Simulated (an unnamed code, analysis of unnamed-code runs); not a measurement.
**Charge state +1 of V_S (site 2) in SrAl2S4 (Cccm)**

Wanted: the geometry of V_S (site 2) at charge +1 in SrAl2S4 (Cccm), and the states that it brings. We take a cell of 252 host atoms with 1 S taken out.

Calculated with the unnamed code; plane-wave PAW DFT, PBEsol; relaxation and single points of a defect supercell at fixed charge in a uniform background.

## 1. Set-up

The cell holds 251 atoms: 36 Sr, 72 Al and 143 S. Cell: a = 17.905 Å, b = 17.905 Å, c = 20.831 Å, α = 90.0°, β = 90.0°, γ = 120.6°. It derives from SrAl2S4 (space group Cccm). Nearest the centre at fractional (0.667, 0.500, 0.417): Al129 at 2.27 Å, Al213 at 2.27 Å, Sr114 at 3.11 Å, Sr198 at 3.11 Å, S221 at 3.44 Å, S125 at 3.45 Å, S236 at 3.45 Å, S133 at 3.75 Å. The cell carries charge +1.

Screening for the image-charge correction: ε∞ = (5.15, 4.65, 4.64), ε0 = (9.33, 8.46, 7.92), computed on the host (DFPT, PBEsol).

The cell's shortest repeat is 17.8 Å.

Spin is on, and the cell's moment is fixed at 1 μB.

## 2. Relaxation, PBEsol

Random displacements of about 0.08 Å break the site symmetry at the start, so that the relaxation can reach a distorted minimum if there is one. Forces are taken at the zone centre alone. The cell holds 1 electron fewer than the neutral one, with a uniform background that keeps it neutral on the whole. The electron count is odd, so at least one spin is unpaired; this run locks the moment at 1 μB.

Contents of qp1_M1.relax_smeared/input.yaml:

```yaml
crystal:
  lattice:
    - [2.95854086, -5.18341473, 0.0]
    - [2.95854086, 5.18341473, 0.0]
    - [0.0, 0.0, 10.41564326]
  atoms:
    - { symbol: Sr, position: [0.5, 0.5, 0.25] }
    - { symbol: Sr, position: [0.5, 0.5, 0.75] }
    - { symbol: Al, position: [0.76270015, 0.23967089, 0.0] }
    - { symbol: Al, position: [0.23729985, 0.76032911, 0.0] }
    - { symbol: Al, position: [0.76032911, 0.23729985, 0.5] }
    - { symbol: Al, position: [0.23967089, 0.76270015, 0.5] }
    - { symbol: S, position: [0.35270782, 0.18215496, 0.0] }
    - { symbol: S, position: [0.64729218, 0.81784504, 0.0] }
    - { symbol: S, position: [0.81784504, 0.64729218, 0.5] }
    - { symbol: S, position: [0.18215496, 0.35270782, 0.5] }
    - { symbol: S, position: [0.5, 0.0, 0.33485548] }
    - { symbol: S, position: [0.0, 0.5, 0.16514452] }
    - { symbol: S, position: [0.5, 0.0, 0.66514452] }
    - { symbol: S, position: [0.0, 0.5, 0.83485548] }
  supercell: [3, 3, 2]
  defects: [{ vacancy: 209 }]
total_charge: 1
basis:
  ecutwfc: 420
  xc_grid: 2
hamiltonian:
  xc: pbesol
kpoints:
  mp_grid: { grid: [1, 1, 1] }
magnetization:
  spin_polarized: true
  initial_magnetization: 1
  spin_locking: { lock_magnetization: hard }
scf:
  occupations: { method: fermi_dirac, width: 0.01 }
  max_iter: 100
output:
  forces: true
  charged_corrections: { epsilon: [5.15, 4.65, 4.64], static_epsilon: [9.33, 8.46, 7.92] }
relax:
  f_tol: 0.01
  max_steps: 80
  random_displacement: { amplitude: 0.08, seed: 7 }
checkpoint:
  write: "../qp1_M1.relax_smeared.run"
  compress: false
  write_wavefunctions: true
  write_every: 100000
```

Command:

```
> dft run input.yaml --threads 12 --pin off --max-ram 56524MiB --backend cuda --events-out ev --progress --plain --runs-dir out
```

Numbers of over 12 decimals in the logs are rounded to 6 here.

What it wrote:

```text
[... repeated set-up lines and file paths are left out, and long positions are rounded to six places ...]
Engine: dft, aarch64-unknown-linux-gnu
Pseudopotentials: kind: paw
Pseudopotential: Sr, paw, valence charge 10, recommended cutoff 420 eV (normal), Sr.paw
Pseudopotential: Al, paw, valence charge 3, recommended cutoff 420 eV (normal), Al.paw
Pseudopotential: S, paw, valence charge 6, recommended cutoff 420 eV (normal), S.paw
Functional definition: PBEsol
  exchange = pbesol_x
  correlation = pbesol_c
[...]
Crystal: 251 atoms, lattice volume = 5750.189 Å³
Basis set: ecut = 420 eV, 112395 PW (Γ), exchange–correlation on 240×240×288 points (8 copies of the dense FFT grid, shifted against one another)
Bands: 968, of which v1, the nominal top of the filled ones, is band 717 counted from 1 (716 counted from 0)
Symmetry: 1 space group operations
k-points: 1
Non-local potential: Sr, projectors of the file, l = 0: 3, l = 1: 2, l = 2: 2
Non-local potential: Al, projectors of the file, l = 0: 2, l = 1: 2, l = 2: 1
Non-local potential: S, projectors of the file, l = 0: 2, l = 1: 2, l = 2: 2
PAW form: soft (Blöchl's): semilocal exchange-correlation on the pseudo side does not see the compensation charge
PAW frozen core: Sr, regenerated for the run's functional, and the local potential with it (the file was generated under x = pbe(κ = 0.804, μ = 0.219515), c = pbe(β = 0.066725))
PAW frozen core: Al, regenerated for the run's functional, and the local potential with it (the file was generated under x = pbe(κ = 0.804, μ = 0.219515), c = pbe(β = 0.066725))
PAW frozen core: S, regenerated for the run's functional, and the local potential with it (the file was generated under x = pbe(κ = 0.804, μ = 0.219515), c = pbe(β = 0.066725))
PAW one-centre angular grid: Sr, 110 points (default); XC on 64 Gauss nodes
PAW one-centre angular grid: Al, 110 points (default); XC on 64 Gauss nodes
PAW one-centre angular grid: S, 110 points (default); XC on 64 Gauss nodes
Initial density: superposition of atomic densities (chi_scale 0.1, normalization cell, long waves kept (reshape's long-wave potential 0.15 eV rms))
Starting moments: Σ|m| = 1 μB on 251 of 251 sites
Initial wavefunctions: pseudopotential atomic-orbital guess
[...]
Functional: x = pbesol(κ = 0.804, μ = 0.123457), c = pbesol(β = 0.046)
SCF iter   1: F=—  HF=-290445.652094 eV  |F-HF|=—  |Δ(HF+E_count)|=         —  Δρ=1.87e-2 (↑1.86e-2 ↓1.87e-2)  dr2=1.36e2  dr2_m=4.50e-2  M=1.000 μB ∫|m|=1.048 μB  β_m=0.30  ethr=3.10e-3  ⟨swp⟩=9.0  Hψ=11165  notcnv=0  defer=213
preconditioner: auto → Resta (q_TF=auto, 2.164 Å⁻¹)  ε∞=4.2  [insulator: Δε(μ)=0.983 eV  Ē_g=9.240 eV  σ=0.010 eV  W_gap=1.00  n_scr=994 (ndim 8)  ℏωp=16.6 eV  f_vac=0.000  D(μ)=0.00/eV (n_scr^D=0)  ε∞_Penn≈4.2]
spin=Collinear: Resta preconditioning applied to the charge; magnetization (m = ρ↑ − ρ↓) channel mixes plain (no charge-response kernel on spin).
SCF iter   2: F=—  HF=-290420.021833 eV  |F-HF|=—  |Δ(HF+E_count)|=    2.56e1  Δρ=1.34e-2 (↑1.33e-2 ↓1.34e-2)  dr2=7.01e1  dr2_m=2.57e-2  M=1.000 μB ∫|m|=1.060 μB  β_m=0.65  ethr=3.10e-3  ⟨swp⟩=3.0  Hψ=2252  notcnv=0  defer=490
[...]
SCF iter   9: F=-290393.652855 eV  HF=-290393.652854 eV  |F-HF|=1.13e-6  |Δ(HF+E_count)|=   3.52e-5  Δρ=2.34e-6 (↑2.30e-6 ↓2.34e-6)  dr2=2.03e-6  dr2_m=1.04e-9  M=1.000 μB ∫|m|=1.047 μB  ethr=1.74e-10  ⟨swp⟩=3.0  Hψ=6256  notcnv=0
SCF 1 converged in 9 iterations: F = -290393.652855 eV  dr2 = 2.03e-6
  greatest PAW one-centre occupation: 0.986 electrons in one spin orbital (limit 2), on the Sr atom at site 113 (counted from 0), in its partial waves of l = 0
relax step   1: F+E_penalty+E_count = -290393.65285482 eV  Δ(F+E_penalty+E_count) = +0.000e0 eV  max|allowed force component| = 2.478e0 eV/Å  Δτ_max = 0.0000 Å  (9 SCF iters, dr2 threshold 2.50e-6 eV, accepted)
[... the SCF cycles and remarks between the steps are left out from here to the last step ...]
relax step   2: F+E_penalty+E_count = -290399.72017500 eV  Δ(F+E_penalty+E_count) = -6.067e0 eV  max|allowed force component| = 7.624e-1 eV/Å  Δτ_max = 0.1948 Å  (7 SCF iters, dr2 threshold 1.00e-4 eV, accepted)
relax step   3: F+E_penalty+E_count = -290401.03814906 eV  Δ(F+E_penalty+E_count) = -1.318e0 eV  max|allowed force component| = 1.114e-1 eV/Å  Δτ_max = 0.1424 Å  (6 SCF iters, dr2 threshold 3.63e-5 eV, accepted)
relax step   4: F+E_penalty+E_count = -290401.04836728 eV  Δ(F+E_penalty+E_count) = -1.022e-2 eV  max|allowed force component| = 5.963e-2 eV/Å  Δτ_max = 0.0395 Å  (7 SCF iters, dr2 threshold 7.75e-7 eV, accepted)
relax step   5: F+E_penalty+E_count = -290401.05461189 eV  Δ(F+E_penalty+E_count) = -6.245e-3 eV  max|allowed force component| = 1.681e-2 eV/Å  Δτ_max = 0.0271 Å  (6 SCF iters, dr2 threshold 2.22e-7 eV, accepted)
relax step   6: F+E_penalty+E_count = -290401.05513106 eV  Δ(F+E_penalty+E_count) = -5.192e-4 eV  max|allowed force component| = 1.259e-2 eV/Å  Δτ_max = 0.0054 Å  (5 SCF iters, accepted)
[...]
SCF 7 converged in 5 iterations: F = -290401.055301 eV  dr2 = 1.63e-8
relax step   7: F+E_penalty+E_count = -290401.05530073 eV  Δ(F+E_penalty+E_count) = -1.697e-4 eV  max|allowed force component| = 1.584e-3 eV/Å  Δτ_max = 0.0027 Å  (5 SCF iters, accepted)
[...]
SCF converged after 5 iterations
[...]
- { symbol: S, position: [0.833503, 0.000244, 0.832560] }
    - { symbol: S, position: [0.666661, 0.167002, 0.917456] }
    - { symbol: Sr, position: [0.833027, 0.499749, 0.124814] }
    - { symbol: Sr, position: [0.843211, 0.503070, 0.372452] }
    - { symbol: Al, position: [0.920991, 0.413418, 4.4135498329552865e-5] }
    - { symbol: Al, position: [0.745822, 0.587170, 0.000495] }
    - { symbol: Al, position: [0.920968, 0.411999, 0.248718] }
    - { symbol: Al, position: [0.746470, 0.587703, 0.250747] }
    - { symbol: S, position: [0.784269, 0.394295, 0.000184] }
    - { symbol: S, position: [0.882377, 0.606187, 0.000531] }
    - { symbol: S, position: [0.940515, 0.549256, 0.248556] }
    - { symbol: S, position: [0.727493, 0.451254, 0.253017] }
    - { symbol: S, position: [0.832984, 0.333331, 0.166901] }
    - { symbol: S, position: [0.666722, 0.500301, 0.083277] }
    - { symbol: S, position: [0.834573, 0.334044, 0.331975] }
    - { symbol: Sr, position: [0.836291, 0.499839, 0.627109] }
    - { symbol: Sr, position: [0.833348, 0.500179, 0.875624] }
    - { symbol: Al, position: [0.920849, 0.413815, 0.499835] }
    - { symbol: Al, position: [0.745472, 0.587132, 0.507018] }
    - { symbol: Al, position: [0.920477, 0.412404, 0.750769] }
    - { symbol: Al, position: [0.746696, 0.587831, 0.750209] }
    - { symbol: S, position: [0.783901, 0.395678, 0.498446] }
    - { symbol: S, position: [0.878824, 0.603789, 0.498703] }
    - { symbol: S, position: [0.939626, 0.549225, 0.750741] }
    - { symbol: S, position: [0.727333, 0.451090, 0.749945] }
    - { symbol: S, position: [0.833830, 0.333759, 0.667770] }
    - { symbol: S, position: [0.666730, 0.500338, 0.588028] }
    - { symbol: S, position: [0.833168, 0.333437, 0.832906] }
    - { symbol: S, position: [0.666722, 0.500299, 0.917975] }
    - { symbol: Sr, position: [0.833577, 0.833796, 0.124970] }
    - { symbol: Sr, position: [0.833334, 0.834976, 0.374240] }
    - { symbol: Al, position: [0.921080, 0.746882, 0.000275] }
    - { symbol: Al, position: [0.745874, 0.920381, 1.8419116165700354e-5] }
    - { symbol: Al, position: [0.919765, 0.745208, 0.251594] }
    - { symbol: Al, position: [0.746474, 0.921154, 0.249813] }
    - { symbol: S, position: [0.784370, 0.727682, 0.000406] }
    - { symbol: S, position: [0.882504, 0.939435, 9.264693952494189e-5] }
    - { symbol: S, position: [0.938883, 0.881695, 0.250842] }
    - { symbol: S, position: [0.727206, 0.784277, 0.250078] }
    - { symbol: S, position: [0.833330, 0.666520, 0.168802] }
    - { symbol: S, position: [0.666795, 0.833680, 0.082636] }
    - { symbol: S, position: [0.831570, 0.664709, 0.334625] }
    - { symbol: S, position: [0.666769, 0.833466, 0.417119] }
    - { symbol: Sr, position: [0.833513, 0.834428, 0.625797] }
    - { symbol: Sr, position: [0.833471, 0.833750, 0.875275] }
    - { symbol: Al, position: [0.919794, 0.746477, 0.498647] }
    - { symbol: Al, position: [0.745409, 0.920083, 0.499998] }
    - { symbol: Al, position: [0.920453, 0.746098, 0.749944] }
    - { symbol: Al, position: [0.746563, 0.921201, 0.750174] }
    - { symbol: S, position: [0.781296, 0.725270, 0.499232] }
    - { symbol: S, position: [0.881874, 0.938485, 0.499967] }
    - { symbol: S, position: [0.939340, 0.882548, 0.749784] }
    - { symbol: S, position: [0.727439, 0.784450, 0.750045] }
    - { symbol: S, position: [0.833435, 0.666382, 0.667174] }
    - { symbol: S, position: [0.666559, 0.832510, 0.582302] }
    - { symbol: S, position: [0.833602, 0.666991, 0.832398] }
    - { symbol: S, position: [0.666783, 0.833605, 0.917457] }
```

Wall time 27 s (1 × NVIDIA GB200 with 12 threads of Arm Neoverse V2, shared host); peak memory 6.4 GiB; 75 s of CPU time.

The steps of the relaxation:

```
step  energy less that of the first step (eV)  largest force component (eV/Å)
   1                                   0.0000                          2.4776
   3                                  -7.3853                          0.1114
   5                                  -7.4018                          0.0168
   7                                  -7.4024                          0.0016
```

The atoms that moved most (Å, from the sites as typed, ahead of the random displacement, the mean shift of all atoms taken out):

```
 atom      dx      dy      dz  length
Sr198   0.112  -0.110  -0.055   0.166
Sr114  -0.111   0.110  -0.055   0.165
Al129   0.002  -0.006   0.145   0.146
Al213  -0.003   0.006   0.144   0.144
 S221   0.000   0.000   0.111   0.111
Sr127  -0.022   0.053   0.042   0.071
Sr210   0.022  -0.052   0.042   0.070
 S217  -0.054   0.019  -0.029   0.065
```

The largest force component ends at 0.0016 eV/Å, within the tolerance of 0.01 eV/Å. The energy fell by 7.40 eV, counted from the randomly displaced start.

Neighbours of the ideal centre at the end:

```
 atom  distance (Å)
Al129         2.378
Al213         2.381
Sr198         3.270
Sr114         3.273
 S125         3.390
 S236         3.396
 S221         3.554
 S133         3.683
 S217         3.684
```

## 3. Single point

This run also reports how far each state near the gap is spread, and the spin density at the nuclei.

Contents of qp1_M1.point/input.yaml:

```yaml
crystal:
  checkpoint: "../qp1_M1.relax_smeared.run"
  host: checkpoint
total_charge: 1
basis:
  ecutwfc: 420
  xc_grid: 2
hamiltonian:
  xc: pbesol
kpoints:
  mp_grid: { grid: [1, 1, 1] }
magnetization:
  spin_polarized: true
  initial_magnetization: 1
  spin_locking: { lock_magnetization: hard }
scf:
  occupations: { method: fermi_dirac, width: 0.01 }
  max_iter: 100
output:
  forces: true
  eigenvalues: true
  charged_corrections:
    epsilon: [5.15, 4.65, 4.64]
    static_epsilon: [9.33, 8.46, 7.92]
    defect_position: [0.666667, 0.5, 0.417428]
  eigenstates: { localisation: true }
  populations: true
  efg: {}
  band_densities: [{ bands: [v1, v1] }, { bands: [c1, c1] }]
  write_density: true
  write_potential: true
  volumetric_format: npy
checkpoint:
  read: "../qp1_M1.relax_smeared.run"
  write: "../qp1_M1.point.run"
  compress: false
  write_wavefunctions: false
  write_every: 100000
```

What it wrote:

```text
crystal.checkpoint: the structure is that of <dir>, a `relax` run, at its step 7: its result, under pbesol at a charge of 1 e; 251 atoms read, 0 with a starting moment; crystal.structure_sha256 for th [...]
Sr: output.efg is read without spin–orbit coupling, which moves field gradients at and beside such atoms by some per cent and up to a factor of two; PAW files take it under magnetization.noncollinear  [...]
[...]
Crystal: 251 atoms, lattice volume = 5750.189 Å³
Basis set: ecut = 420 eV, 112395 PW (Γ), exchange–correlation on 240×240×288 points (8 copies of the dense FFT grid, shifted against one another)
[...]
SCF iter   2: F=-290401.055301 eV  HF=-290401.055301 eV  |F-HF|=6.58e-9  |Δ(HF+E_count)|=   3.38e-9  Δρ=1.74e-7 (↑1.74e-7 ↓1.73e-7)  dr2=8.76e-9  dr2_m=5.53e-11  M=1.000 μB ∫|m|=1.044 μB  ethr=1.14e-1 [...]
SCF 1 converged in 2 iterations: F = -290401.055301 eV  dr2 = 8.76e-9
[...]
SCF converged after 2 iterations
Magnetization: 1.0000 μB (717.0000 up, 716.0000 down)
[...]
spilling = 0.012355 (of n_electrons = 1433.000000)
--- Band densities, each state counted as filled ---
[...]
```

Run time: 27 s. Hardware: 1 × NVIDIA GB200 with 12 threads; peak memory 5.6 GiB.

States next to the filling edge at the first k-point, on the run's own zero (eigenstates.tsv). The participation number counts the atoms that a state is spread over, of 251; bands count from 0.

```
spin  band  energy (eV)  occupation  participation  largest share on  share
down   710        4.304        1.00           51.5               S11   0.04
down   711        4.361        1.00          117.3               S28   0.01
down   712        4.376        1.00          113.2               S10   0.02
down   713        4.378        1.00          111.6              S150   0.02
down   714        4.429        1.00           69.1               S24   0.02
down   715        4.455        1.00           46.0                S7   0.03
down   716        6.039        0.00            6.3             Al213   0.26
down   717        7.935        0.00            9.8             Al129   0.21
down   718        8.226        0.00          160.3              Sr30   0.02
down   719        8.308        0.00          193.8             Sr114   0.01
down   720        8.313        0.00          178.2             Sr198   0.01
  up   711        4.361        1.00          116.9               S28   0.01
  up   712        4.376        1.00          113.0               S10   0.02
  up   713        4.377        1.00          111.8              S150   0.02
  up   714        4.429        1.00           69.1               S24   0.02
  up   715        4.455        1.00           45.9                S7   0.03
  up   716        5.129        1.00            6.5             Al213   0.25
  up   717        7.483        0.00            7.1             Al129   0.25
  up   718        8.223        0.00          160.6              Sr30   0.02
  up   719        8.246        0.00           27.5             Al213   0.11
  up   720        8.299        0.00          170.7             Sr114   0.03
  up   721        8.313        0.00          178.5              Sr29   0.02
```

Under PBEsol at the zone centre alone, the highest filled state is spin up, spread over 7 of 251 atoms, and the lowest empty one, 0.91 eV above it, is spin down, spread over 6 of 251 atoms.

The largest moments in the atoms' spheres: S221 0.09, Al213 0.05, Al129 0.05, S133 0.02, S217 0.02, S244 0.01 μB.

Contact couplings A = (2/3) μ0 ge μB gN μN ρs / (2S h), for each element's most abundant magnetic isotope:

```
 atom  isotope  distance from the centre (Å)  contact spin density (e/Å³)  A (MHz)
Al213     27Al                          2.38                        0.965    166.7
Al129     27Al                          2.38                        0.959    165.6
 S221      33S                          3.55                        0.144      7.3
Al228     27Al                          5.61                       0.0198      3.4
 Al90     27Al                          5.61                       0.0197      3.4
 S244      33S                          3.87                       0.0636      3.2
 S106      33S                          3.86                       0.0635      3.2
 S134      33S                          3.85                       0.0602      3.1
 S216      33S                          3.84                       0.0601      3.1
 S217      33S                          3.68                       0.0544      2.8
```

From the caveats of place-levels on the PBEsol run of this state at the zone centre alone, each cut to its opening words:

- charge +1 (1 μB): its only k-point is the zone centre, where a defect's energies can be off by tenths of an eV or more
- charge +1 (1 μB): flagged: stability check not made

## 4. What came out

```json
{
  "charge": "+1",
  "total moment": "1.00 μB, locked in the input",
  "energy gained in the first finished relaxation of this state as set up": "7.40 eV, from the randomly displaced start",
  "largest displacement from the ideal sites": "0.17 Å",
  "atoms nearest to the centre": "Al 2.38, Al 2.38, Sr 3.27, Sr 3.27, S 3.39, S 3.40 Å",
  "highest filled state at the first k-point": "spin up, spread over 7 of 251 atoms",
  "lowest empty state at the first k-point": "0.91 eV above it, spin down, spread over 6 of 251 atoms",
  "largest contact hyperfine coupling": "167 MHz (27Al, Al213)"
}
```

At charge +1 the cell relaxes by 7.40 eV from its start (a figure that depends in part on that start) in its first finished relaxation; after the last one (PBEsol) atoms stand up to 0.17 Å from the ideal sites; at the first k-point the highest filled state is spread over 7 of 251 atoms and the lowest empty one lies 0.91 eV above it. place-levels (PBEsol) holds charge +1 at 1 μB. The energy fell by 7.402 eV from the randomly displaced start; against the sites as typed, Sr198 ends farthest off, by 0.17 Å, once the mean shift is taken out. Against a neutral run at the same places, place-levels reads the difference in charge as narrow (1.33 Å where it is widest against the cell, wide from 2.67 Å); the carrier so read can be that of either run. What this leaves open: PBEsol makes the gap too small and tends to spread out bound carriers.

[Logs are printed without paths, hosts, clocks, repeated set-up lines and the standing remarks that a program may print on its own settings, such as how far it seeks lower states.]

[Hosts, paths, dates, database ids (printed as entryN), source tags and the programs' standing remarks are cut or masked in the printed files.]

[A defect's name tells the site on which it was built; relaxed atoms can leave that site.]

[For some hosts the program warned that the k-mesh of the response run may be too coarse for force constants and the static dielectric constant; such warnings are not shown here.]
